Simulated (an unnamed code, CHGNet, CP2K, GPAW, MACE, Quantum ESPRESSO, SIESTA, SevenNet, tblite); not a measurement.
# Which run comes nearest? H15W3C3S4N3 (P-1) (56 atoms)

The cell holds 56 atoms: 30 H, 6 W, 6 C, 8 S and 6 N. Cell: a = 9.085 Å, b = 9.160 Å, c = 9.566 Å, α = 103.7°, β = 116.6°, γ = 106.3°. It derives from H15W3C3S4N3 (P-1), repeated 1×1×1. H15W3C3S4N3, space group P-1, structure from the Crystallography Open Database, 1 x 1 x 1 conventional cells; positions as listed; bonds to H set to neutron lengths (C-H 1.089, N-H 1.015, O-H 0.983, B-H 1.19 Å) where the listed ones are shorter. Then every atom was moved at random, 0.03 Å r.m.s. a Cartesian component (hydrogen 0.6 of that).

Geometry: as in the input.

The reference, a calculation:

- method: Kohn-Sham DFT, PBE, PAW, plane waves (unnamed code); cutoff 420 eV, Γ point, fermi-dirac smearing of 0.05 eV; PAW set soft_2
- r.m.s. force component: 0.8714 eV/Å
- longest force: 4.572 eV/Å
- pressure: 3.508 GPa
- gap (highest filled to lowest empty level): 0.5431 eV
- SCF cycles: 14
- time: 5.1 s on 4 threads of Arm Neoverse V1, shared host
- CPU time: 18 s

Q: Estimate the differences from the reference of each run.
- CP2K PBE, DZVP-UZH, 600/70 Ry, diagonalisation (CP2K 2026.2; 4 MPI ranks)
- SIESTA PBE, DZ, shift 0.01 Ry, mesh 500 Ry (SIESTA 5.4.2; 1 thread)
- MACE MP-0b2 small potential (MACE MP-0b2 small; 1 thread)
- QE PBE, dojo-0.4.1-standard, 80/320 Ry (Quantum ESPRESSO 7.5; 2 MPI ranks)
- CP2K PBE, DZVP-UZH, 600/50 Ry, diagonalisation (CP2K 2026.2; 4 MPI ranks)
- QE PBE, gbrv-1.5, 40/200 Ry (Quantum ESPRESSO 7.5; 2 MPI ranks)
- GPAW revPBE, LCAO dzp, h 0.18 Å (GPAW 26.7.0; 1 thread)
- CP2K PBE, TZVP-UZH, 600/50 Ry, diagonalisation (CP2K 2026.2; 4 MPI ranks)
- tblite GFN1-xTB (tblite 0.8.0; 1 thread)
- SevenNet 0 potential (SevenNet 0; 1 thread)

Differences are against the plane-wave reference, forces as r.m.s. over components; share is that over the reference's r.m.s. force, slope the least-squares factor from reference forces to these. Total energies of different programs have different zeros and aren't compared.

```tsv
run	Δ force, r.m.s. (meV/Å)	share (%)	slope	Δ pressure (GPa)	Δ gap (eV)	cores	CPU time	memory (GiB)
reference	-	-	-	-	-	4	18 s	0.72
CP2K PBE, DZVP-UZH, 600/70 Ry, diagonalisation	66.9	7.68	1.025	0.0661	0.0023	4	-	-
SIESTA PBE, DZ, shift 0.01 Ry, mesh 500 Ry (coarse)	524	60.2	1.220	3.33	0.0243	1	-	-
MACE MP-0b2 small potential	214	24.6	0.931	-0.846	-	1	-	-
QE PBE, dojo-0.4.1-standard, 80/320 Ry	41.7	4.79	0.982	-0.176	-0.0015	2	-	-
CP2K PBE, DZVP-UZH, 600/50 Ry, diagonalisation	67.0	7.68	1.025	0.0661	0.0023	4	-	-
QE PBE, gbrv-1.5, 40/200 Ry	122	14.0	1.074	0.113	7.0e-4	2	-	-
GPAW revPBE, LCAO dzp, h 0.18 Å	310	35.6	1.158	-	0.0254	1	-	-
CP2K PBE, TZVP-UZH, 600/50 Ry, diagonalisation	66.6	7.64	1.008	-0.0783	-0.0031	4	-	-
tblite GFN1-xTB	869	99.7	1.123	1.85	-	1	-	-
SevenNet 0 potential	204	23.4	0.891	-1.78	-	1	-	-
```

Rows marked coarse were listed beforehand as settings not expected to be converged; some can still land near the reference.

CPU time is summed over cores on a shared host, where runs went side by side, so it is rough.

PBE on plane waves or a grid with other potentials, cutoffs or grids, coarse settings apart, differs from the reference by 4.8 % (QE PBE, dojo-0.4.1-standard, 80/320 Ry) to 14 % (QE PBE, gbrv-1.5, 40/200 Ry) of the r.m.s. force; this holds the reference's own error, so differences of a few per cent don't tell which side is nearer the exact PBE result (QE's 80 Ry are 1088 eV, against the reference's 420 eV). The PBE runs in local orbitals, coarse settings apart, differ by 7.6 % (CP2K PBE, TZVP-UZH, 600/50 Ry, diagonalisation) to 7.7 % (CP2K PBE, DZVP-UZH, 600/50 Ry, diagonalisation); basis, grid and potentials can all enter. Tight binding differs by 100 % (tblite GFN1-xTB); it is another model, with fitted parameters of its own, and the xTB methods hold dispersion. Machine-learned potentials differ by 23 % (SevenNet 0 potential) to 25 % (MACE MP-0b2 small potential); they were trained on other programs' data. Periodic xTB results under one method name differ between programs and library versions. With short bonds to hydrogen, sets of potentials differ among themselves by several per cent in forces even at converged cutoffs, so the reference isn't exact here either. GBRV, made for solids, lies farthest in such cells, whatever the cutoff. Machine-learned potentials mimic data converged in k, so the reference's own k-point error enters their differences. The runs have no spin polarisation, so moments on W can't form, and no Hubbard term. The electronic-structure runs sample only Γ, in a cell whose shortest periodic width is 7 Å.

[Logs are printed without paths, hosts, clocks, repeated set-up lines and the standing remarks that a program may print on its own settings, such as how far it seeks lower states.]

[Hosts, paths, dates, database ids (printed as entryN), source tags and the programs' standing remarks are cut or masked in the printed files.]
